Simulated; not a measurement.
# Angle-resolved view of the (110) face of fcc Al (8-atom slab), part 3 of 3

Aim: the bands that angle-resolved photoemission would see on the (110) face of fcc Al (8-atom slab), and the vacuum level.

Measurements to set the runs against:
- Work function, clean Al(110): 4.28 eV (quoted literature experimental value). Quoted in “Microstructure, Corrosion and Mechanical Properties of TiC Particles/Al-5Mg Composite Fillers for Tungsten Arc Welding of 5083 Aluminum Alloy”, 2019, pmc:6766326.

DFT, PBEsol, plane-wave PAW, scalar-relativistic; PAW set soft_1.

So far, work function, upper face (eV): step 3 (relaxing the atoms) 4.18; step 4 (layer-resolved bands, DOS and potential) 4.18.

## (5) Z+1 stand-in on atom 1

System of this step: Al31Si. The cell holds 32 atoms: 1 Si and 31 Al. Cell: a = 8.099 Å, b = 5.727 Å, c = 26.022 Å, α = 90.0°, β = 90.0°, γ = 90.0°. It derives from Al. Regions: L1, 4 atoms (1 Si and 3 Al); L2, 4 atoms (4 Al); L3, 4 atoms (4 Al); mid, 8 atoms (8 Al); rest, 12 atoms (12 Al). Vacuum lies along c.

An atom with a screened core hole acts much like the next element, so total energies with that element on different sites give core-level shifts. The cell is repeated 2×2×1 to part the stand-in from its images.

input.yaml reads:

```yaml
crystal:
  lattice:
    - [8.09922, 0.0, 0.0]
    - [0.0, 5.7270133844, 0.0]
    - [0.0, 0.0, 26.0222734226]
  atoms:
    - { symbol: Si, position: [0.5, 0.0, 0.6905669931] }
    - { symbol: Al, position: [0.5, 0.5, 0.6905669931] }
    - { symbol: Al, position: [1.0, 0.0, 0.6905669931] }
    - { symbol: Al, position: [1.0, 0.5, 0.6905669931] }
    - { symbol: Al, position: [0.25, 0.25, 0.6398284568] }
    - { symbol: Al, position: [0.25, 0.75, 0.6398284568] }
    - { symbol: Al, position: [0.75, 0.25, 0.6398284568] }
    - { symbol: Al, position: [0.75, 0.75, 0.6398284568] }
    - { symbol: Al, position: [0.5, 0.0, 0.5832309035] }
    - { symbol: Al, position: [0.5, 0.5, 0.5832309035] }
    - { symbol: Al, position: [1.0, 0.0, 0.5832309035] }
    - { symbol: Al, position: [1.0, 0.5, 0.5832309035] }
    - { symbol: Al, position: [0.25, 0.25, 0.527510151] }
    - { symbol: Al, position: [0.25, 0.75, 0.527510151] }
    - { symbol: Al, position: [0.75, 0.25, 0.527510151] }
    - { symbol: Al, position: [0.75, 0.75, 0.527510151] }
    - { symbol: Al, position: [0.5, 0.0, 0.472489849] }
    - { symbol: Al, position: [0.5, 0.5, 0.472489849] }
    - { symbol: Al, position: [1.0, 0.0, 0.472489849] }
    - { symbol: Al, position: [1.0, 0.5, 0.472489849] }
    - { symbol: Al, position: [0.25, 0.25, 0.4167690965] }
    - { symbol: Al, position: [0.25, 0.75, 0.4167690965] }
    - { symbol: Al, position: [0.75, 0.25, 0.4167690965] }
    - { symbol: Al, position: [0.75, 0.75, 0.4167690965] }
    - { symbol: Al, position: [0.5, 0.0, 0.3601715432] }
    - { symbol: Al, position: [0.5, 0.5, 0.3601715432] }
    - { symbol: Al, position: [1.0, 0.0, 0.3601715432] }
    - { symbol: Al, position: [1.0, 0.5, 0.3601715432] }
    - { symbol: Al, position: [0.25, 0.25, 0.3094330069] }
    - { symbol: Al, position: [0.25, 0.75, 0.3094330069] }
    - { symbol: Al, position: [0.75, 0.25, 0.3094330069] }
    - { symbol: Al, position: [0.75, 0.75, 0.3094330069] }
kpoints:
  mp_grid: { grid: [6, 8, 1] }
scf:
  occupations: { method: fermi_dirac, width: 0.05 }
  n_extra_bands: 10
hamiltonian:
  xc: pbesol
  pseudopotentials: { kind: paw, paw: { folder: soft_1 }, xc_functional: pbe }
output:
  forces: true
  write_potential: true
  volumetric_format: []
efield:
  axis: 3
  dipole_correction: true
```

Started as:

```console
dft run input.yaml --threads 8 --pin off --max-ram 22528MiB --backend cpu --events-out ev --progress --plain --runs-dir out
```

Numbers of over 12 decimals in the logs are rounded to 6 here.

What it wrote:

```text
[...]
Crystal: 32 atoms, lattice volume = 1207.026 Å³
Basis set: ecut = 420 eV, 23655 PW (Γ), exchange–correlation on 120×80×360 points (8 copies of the dense FFT grid, shifted against one another)
Bands: 59, of which v1, the nominal top of the filled ones, is band 49 counted from 1 (48 counted from 0)
Symmetry: 4 space group operations
[...]
k-points: 20 of 48
[...]
SCF iter   1: F=—  HF=-16880.671619 eV  |F-HF|=—  |Δ(HF+E_count)|=         —  Δρ=1.87e-2  dr2=4.12e1  ethr=3.10e-3  p=0.000 e·Å  D=1.04e-9 V/Å  ΔV_dip=-0.00 eV  dr2_dipole=1.13e-2  V_vac-E_F(+/−)=6.64/6.64 eV  ⟨swp⟩=10.6  Hψ=7559  notcnv=0
efield: sawtooth ramp at fractional position 0.9500 (placed from the atoms, in the widest stretch of the axis that holds none; the zero of the levels goes with the place), width 0.1000; the density the first Hamiltonian is built on has a dipole p = 0.000 e·Å; the dipole correction subtracts the counter field D = 1.04e-9 V/Å, which shifts the + side's vacuum level by -0.00 eV against the − side's; the planar-averaged density in the ramp window peaks in size at 1.2e-8 e/Å³
[...]
SCF iter   2: F=—  HF=-16875.996964 eV  |F-HF|=—  |Δ(HF+E_count)|=    4.67e0  Δρ=8.42e-3  dr2=2.60e0  ethr=3.10e-3  p=-0.057 e·Å  D=-8.53e-3 V/Å  ΔV_dip=0.22 eV  dr2_dipole=3.81e-2  V_vac-E_F(+/−)=4.04/3.82 eV  ⟨swp⟩=4.9  Hψ=3725  notcnv=0  defer=1
[...]
SCF iter   9: F=-16875.688414 eV  HF=-16875.688414 eV  |F-HF|=2.10e-8  |Δ(HF+E_count)|=   1.08e-7  Δρ=8.05e-7  dr2=2.46e-8  ethr=1.03e-10  p=-0.027 e·Å  D=-4.11e-3 V/Å  ΔV_dip=0.11 eV  dr2_dipole=5.33e-10  V_vac-E_F(+/−)=4.29/4.18 eV  ⟨swp⟩=22.1  Hψ=12525  notcnv=0
SCF 1 converged in 9 iterations: F = -16875.688414 eV  dr2 = 2.46e-8
[...]
SCF converged after 9 iterations
Free energy (F): -16875.688414 eV
[...]
Internal energy: -16875.566327 eV  (E = F + TS)
E sigma→0 (E₀):  -16875.627370 eV
Entropy (-TS):   -0.122087 eV (-3.815 meV/atom)
Fermi energy:    1.111013 eV
Dipole field:    D = -0.004121 V/Å  (p = -0.027489 e·Å, saw-weighted, corrected)
Work function:   Φ+ = 4.2889 eV   Φ− = 4.1817 eV
Levels:          The Fermi level and band energies are counted from a zero that moves with the ramp; work functions are not
[...]
--- Forces (eV/Å), atoms counted from 1 ---
  atom   1  Si     0.00000000     0.00000000    -0.73826371
  atom   2  Al     0.00000000     0.00000000    -0.01622887
  atom   3  Al     0.00000000     0.00000000    -0.03399378
  atom   4  Al     0.00000000     0.00000000    -0.02120996
  atom   5  Al     0.14030179    -0.06290393     0.05557303
  atom   6  Al     0.14030179     0.06290393     0.05557303
  atom   7  Al    -0.14030179    -0.06290393     0.05557303
  atom   8  Al    -0.14030179     0.06290393     0.05557303
  atom   9  Al     0.00000000     0.00000000     0.13591609
  atom  10  Al     0.00000000     0.00000000    -0.19006768
  atom  11  Al     0.00000000     0.00000000    -0.11305710
  atom  12  Al     0.00000000     0.00000000    -0.10575811
  atom  13  Al     0.00787809    -0.03343824     0.13563933
  atom  14  Al     0.00787809     0.03343824     0.13563933
  atom  15  Al    -0.00787809    -0.03343824     0.13563933
  atom  16  Al    -0.00787809     0.03343824     0.13563933
  atom  17  Al     0.00000000     0.00000000    -0.14147205
  atom  18  Al     0.00000000     0.00000000    -0.06806088
  atom  19  Al     0.00000000     0.00000000    -0.10360065
  atom  20  Al     0.00000000     0.00000000    -0.15978881
  atom  21  Al    -0.01417110    -0.00691371     0.11179117
  atom  22  Al    -0.01417110     0.00691371     0.11179117
  atom  23  Al     0.01417110    -0.00691371     0.11179117
  atom  24  Al     0.01417110     0.00691371     0.11179117
  atom  25  Al     0.00000000     0.00000000     0.04630390
  atom  26  Al     0.00000000     0.00000000     0.03104083
  atom  27  Al     0.00000000     0.00000000     0.04063366
  atom  28  Al     0.00000000     0.00000000     0.06737003
  atom  29  Al     0.00535013    -0.02458790     0.03955843
  atom  30  Al     0.00535013     0.02458790     0.03955843
  atom  31  Al    -0.00535013    -0.02458790     0.03955843
  atom  32  Al    -0.00535013     0.02458790     0.03955843
  max |Σ_I F_I| component: 1.07e-5 eV/Å
--- Band table (eV; the first three rows and the last of 20) ---
  k-point 0: bands = [... 45 lower, 0.1497, 0.2427, 0.5297, 0.7401, 0.8002, 1.4705, 1.6763, 1.8037, ... 6 higher]
  k-point 1: bands = [... 45 lower, 0.2085, 0.5922, 0.8850, 1.0368, 1.0738, 1.4315, 1.5314, 1.6406, ... 6 higher]
  k-point 2: bands = [... 45 lower, 0.4052, 0.6317, 0.7991, 0.8437, 1.0967, 1.1676, 1.4073, 1.7191, ... 6 higher]
  k-point 19: bands = [... 45 lower, 0.9160, 0.9844, 0.9898, 1.5429, 1.6527, 1.7825, 1.8291, 1.8297, ... 6 higher]
```

Wall time 31 s (8 threads of Arm Neoverse V1, shared host); peak memory 3.5 GiB; 4.1 min of CPU time.

Numbers from this step:

```
free energy             : -16875.6884 eV
energy at zero smearing : -16875.6274 eV
smearing term TS        : 0.1221 eV
Fermi energy            : 1.111 eV
symmetry operations     : 4
```

## (6) Z+1 stand-in on atom 5

System of this step: Al31Si. The cell holds 32 atoms: 31 Al and 1 Si. Its edges and angles: a = 8.099 Å, b = 5.727 Å, c = 26.022 Å, α = 90.0°, β = 90.0°, γ = 90.0°. It derives from Al. Regions: L1, 4 atoms (4 Al); L2, 4 atoms (1 Si and 3 Al); L3, 4 atoms (4 Al); mid, 8 atoms (8 Al); rest, 12 atoms (12 Al). Vacuum lies along c.

The same swap on atom 5.

input.yaml: that of step 5 with these lines changed.

```diff
@@ -6,3 +6,3 @@
   atoms:
-    - { symbol: Si, position: [0.5, 0.0, 0.6905669931] }
+    - { symbol: Al, position: [0.5, 0.0, 0.6905669931] }
     - { symbol: Al, position: [0.5, 0.5, 0.6905669931] }
@@ -10,3 +10,3 @@
     - { symbol: Al, position: [1.0, 0.5, 0.6905669931] }
-    - { symbol: Al, position: [0.25, 0.25, 0.6398284568] }
+    - { symbol: Si, position: [0.25, 0.25, 0.6398284568] }
     - { symbol: Al, position: [0.25, 0.75, 0.6398284568] }
```

What it wrote:

```text
[...]
Crystal: 32 atoms, lattice volume = 1207.026 Å³
Basis set: ecut = 420 eV, 23655 PW (Γ), exchange–correlation on 120×80×360 points (8 copies of the dense FFT grid, shifted against one another)
Bands: 59, of which v1, the nominal top of the filled ones, is band 49 counted from 1 (48 counted from 0)
Symmetry: 4 space group operations
[...]
k-point 0: bands = [... 45 lower, 0.2538, 0.2842, 0.4084, 0.6341, 0.8174, 1.4592, 1.7980, 1.9962, ... 6 higher]
  k-point 1: bands = [... 45 lower, 0.2178, 0.5454, 0.8977, 1.0771, 1.0943, 1.4406, 1.5219, 1.6562, ... 6 higher]
  k-point 2: bands = [... 45 lower, 0.4059, 0.6769, 0.7791, 0.8369, 1.0087, 1.1743, 1.3893, 1.6912, ... 6 higher]
  k-point 19: bands = [... 45 lower, 0.9573, 1.0047, 1.0069, 1.5646, 1.6703, 1.7860, 1.8350, 1.8516, ... 6 higher]
[key lines of the parts left out:]
SCF converged after 9 iterations
Free energy (F): -16875.505546 eV
Fermi energy:    1.143031 eV
Dipole field:    D = -0.001118 V/Å  (p = -0.007456 e·Å, saw-weighted, corrected)
Work function:   Φ+ = 4.2074 eV   Φ− = 4.1783 eV
```

It took 32 s on 8 threads; peak memory 3.5 GiB; 4.1 min of CPU time.

Numbers from this step:

```yaml
free_energy: -16875.5055 eV
energy_at_zero_smearing: -16875.4450 eV
smearing_term_ts: 0.1210 eV
fermi_energy: 1.143 eV
```

## (7) Z+1 stand-in on atom 9

System of this step: Al31Si. The cell holds 32 atoms: 31 Al and 1 Si. Its edges and angles: a = 8.099 Å, b = 5.727 Å, c = 26.022 Å, α = 90.0°, β = 90.0°, γ = 90.0°. It derives from Al. Regions: L1, 4 atoms (4 Al); L2, 4 atoms (4 Al); L3, 4 atoms (1 Si and 3 Al); mid, 8 atoms (8 Al); rest, 12 atoms (12 Al). Vacuum lies along c.

The same swap on atom 9.

input.yaml: that of step 6 with these lines changed.

```diff
@@ -10,3 +10,3 @@
     - { symbol: Al, position: [1.0, 0.5, 0.6905669931] }
-    - { symbol: Si, position: [0.25, 0.25, 0.6398284568] }
+    - { symbol: Al, position: [0.25, 0.25, 0.6398284568] }
     - { symbol: Al, position: [0.25, 0.75, 0.6398284568] }
@@ -14,3 +14,3 @@
     - { symbol: Al, position: [0.75, 0.75, 0.6398284568] }
-    - { symbol: Al, position: [0.5, 0.0, 0.5832309035] }
+    - { symbol: Si, position: [0.5, 0.0, 0.5832309035] }
     - { symbol: Al, position: [0.5, 0.5, 0.5832309035] }
```

What it wrote:

```text
[...]
Crystal: 32 atoms, lattice volume = 1207.026 Å³
Basis set: ecut = 420 eV, 23655 PW (Γ), exchange–correlation on 120×80×360 points (8 copies of the dense FFT grid, shifted against one another)
Bands: 59, of which v1, the nominal top of the filled ones, is band 49 counted from 1 (48 counted from 0)
Symmetry: 4 space group operations
[...]
k-point 0: bands = [... 45 lower, 0.2302, 0.2821, 0.5137, 0.7569, 0.8259, 1.4644, 1.7061, 2.0823, ... 6 higher]
  k-point 1: bands = [... 45 lower, 0.2945, 0.5554, 1.0274, 1.0634, 1.0864, 1.4470, 1.5447, 1.5611, ... 6 higher]
  k-point 2: bands = [... 45 lower, 0.4875, 0.6825, 0.7870, 0.8010, 1.1629, 1.1785, 1.4156, 1.7212, ... 6 higher]
  k-point 19: bands = [... 45 lower, 0.9297, 1.0144, 1.0226, 1.5456, 1.7329, 1.8066, 1.8562, 1.8619, ... 6 higher]
[key lines of the parts left out:]
SCF converged after 9 iterations
Free energy (F): -16875.556922 eV
Fermi energy:    1.155582 eV
Dipole field:    D = 0.001484 V/Å  (p = 0.009897 e·Å, saw-weighted, corrected)
Work function:   Φ+ = 4.1549 eV   Φ− = 4.1935 eV
```

The job ended after 31 s (8 threads; peak memory 3.5 GiB).

Numbers from this step:

* free energy: -16875.5569 eV
* energy at zero smearing: -16875.4979 eV
* smearing term TS: 0.1181 eV
* Fermi energy: 1.156 eV

## (8) Z+1 stand-in on atom 13

System of this step: Al31Si. The cell holds 32 atoms: 31 Al and 1 Si. Its edges and angles: a = 8.099 Å, b = 5.727 Å, c = 26.022 Å, α = 90.0°, β = 90.0°, γ = 90.0°. It derives from Al. Regions: L1, 4 atoms (4 Al); L2, 4 atoms (4 Al); L3, 4 atoms (4 Al); mid, 8 atoms (1 Si and 7 Al); rest, 12 atoms (12 Al). Vacuum lies along c.

The same swap on atom 13.

input.yaml: that of step 7 with these lines changed.

```diff
@@ -14,3 +14,3 @@
     - { symbol: Al, position: [0.75, 0.75, 0.6398284568] }
-    - { symbol: Si, position: [0.5, 0.0, 0.5832309035] }
+    - { symbol: Al, position: [0.5, 0.0, 0.5832309035] }
     - { symbol: Al, position: [0.5, 0.5, 0.5832309035] }
@@ -18,3 +18,3 @@
     - { symbol: Al, position: [1.0, 0.5, 0.5832309035] }
-    - { symbol: Al, position: [0.25, 0.25, 0.527510151] }
+    - { symbol: Si, position: [0.25, 0.25, 0.527510151] }
     - { symbol: Al, position: [0.25, 0.75, 0.527510151] }
```

What it wrote:

```text
[...]
Crystal: 32 atoms, lattice volume = 1207.026 Å³
Basis set: ecut = 420 eV, 23655 PW (Γ), exchange–correlation on 120×80×360 points (8 copies of the dense FFT grid, shifted against one another)
Bands: 59, of which v1, the nominal top of the filled ones, is band 49 counted from 1 (48 counted from 0)
Symmetry: 4 space group operations
[...]
k-point 0: bands = [... 45 lower, 0.2402, 0.2799, 0.5258, 0.6960, 0.8252, 1.5089, 1.7582, 2.0164, ... 6 higher]
  k-point 1: bands = [... 45 lower, 0.2083, 0.6178, 0.9953, 1.0771, 1.0895, 1.4259, 1.5734, 1.5842, ... 6 higher]
  k-point 2: bands = [... 45 lower, 0.4259, 0.7203, 0.7855, 0.8327, 1.1278, 1.1709, 1.4794, 1.7362, ... 6 higher]
  k-point 19: bands = [... 45 lower, 0.9869, 1.0080, 1.0181, 1.5845, 1.8072, 1.8278, 1.8530, 1.8958, ... 6 higher]
[key lines of the parts left out:]
SCF converged after 9 iterations
Free energy (F): -16875.531354 eV
Fermi energy:    1.148322 eV
Dipole field:    D = 0.000308 V/Å  (p = 0.002055 e·Å, saw-weighted, corrected)
Work function:   Φ+ = 4.1796 eV   Φ− = 4.1876 eV
```

The job ended after 31 s (8 threads; peak memory 3.5 GiB).

This step gave:

```yaml
free_energy: -16875.5314 eV
energy_at_zero_smearing: -16875.4724 eV
smearing_term_ts: 0.1179 eV
fermi_energy: 1.148 eV
```

## (9) Shifts from the Z+1 runs

An atom with a screened core hole acts like the next element, so the difference of two such total energies is the shift between the two sites; positive is more bound. Shifts count from the last listed atom of each element.

```csv
atom,region,replaced by,shell meant,free energy (eV),shift (eV)
Al1,layer 1,Si,2p,-16875.688,-0.16
Al5,layer 2,Si,2p,-16875.506,+0.03
Al9,layer 3,Si,2p,-16875.557,-0.03
Al13,middle,Si,2p,-16875.531,+0.00
```

The stand-in's nearest image is 5.7 Å away. The method gives no absolute levels and the same shift for every shell of an atom.

## (10) What came out

| Item | Value |
| --- | --- |
| work function | 4.18 eV |
| Al core shifts among the listed atoms, from the last listed one | -0.16 to +0.03 eV |

**Reading.** The Fermi level of the (110) face of fcc Al (8-atom slab) lies 4.18 eV below the vacuum. No level with weight over 0.3 between −3.0 and 2.5 eV at the labelled points has over 36 % of its weight in the top region and under 6 % in the middle, the test used here for a surface state; levels near these limits can still be surface states of a thicker slab. Core shifts by the Z+1 route: Al -0.16 to +0.03 eV. Among the sites run, the most bound Al 2p level is that of Al5 (layer 2), bonded to 11 Al; the least bound, 0.18 eV shallower, that of Al1 (layer 1), bonded to 7 Al. At 21.2 eV the valence spectrum has its highest listed peaks within 10.8 eV at 0.8 eV (Al 3s), 3.0 eV (Al 3s) and 4.3 eV (Al 3s). At 1486.7 eV the valence spectrum has its highest listed peaks within 12.2 eV at 0.8 eV (Al 3s), 3.0 eV (Al 3s) and 4.3 eV (Al 3s). The shell named is the one with most of the intensity, cross sections included, not always the one with most states there. In the main run, from 1486.7 eV towards hard X-rays the Al 3s share grows by 11 points, as its cross section falls more slowly with photon energy than those of the shells it gains on. Against experiment, the work function is 4.18 eV here and 4.28 eV measured (quoted in “Microstructure, Corrosion and Mechanical Properties of TiC Particles/Al-5Mg Composite Fillers for Tungsten Arc Welding of 5083 Aluminum Alloy”, 2019, pmc:6766326), 0.10 eV lower in the calculation. Small or evenly spaced maxima in the DOS and spectra can be ripples of the k-mesh or the slab's few quantum-well levels. The slab's own atoms span 9.9 Å, so bulk bands appear as a few quantum-well levels, and states of the two faces can mix.

[Logs are printed without paths, hosts, clocks, repeated set-up lines and the standing remarks that a program may print on its own settings, such as how far it seeks lower states.]

[Hosts, paths, dates, database ids (printed as entryN), source tags and the programs' standing remarks are cut or masked in the printed files.]

[Maps of the electrostatic potential energy from the program leave out the sawtooth potential of an applied field or a dipole correction, so their vacuum need not be flat; work functions include it.]
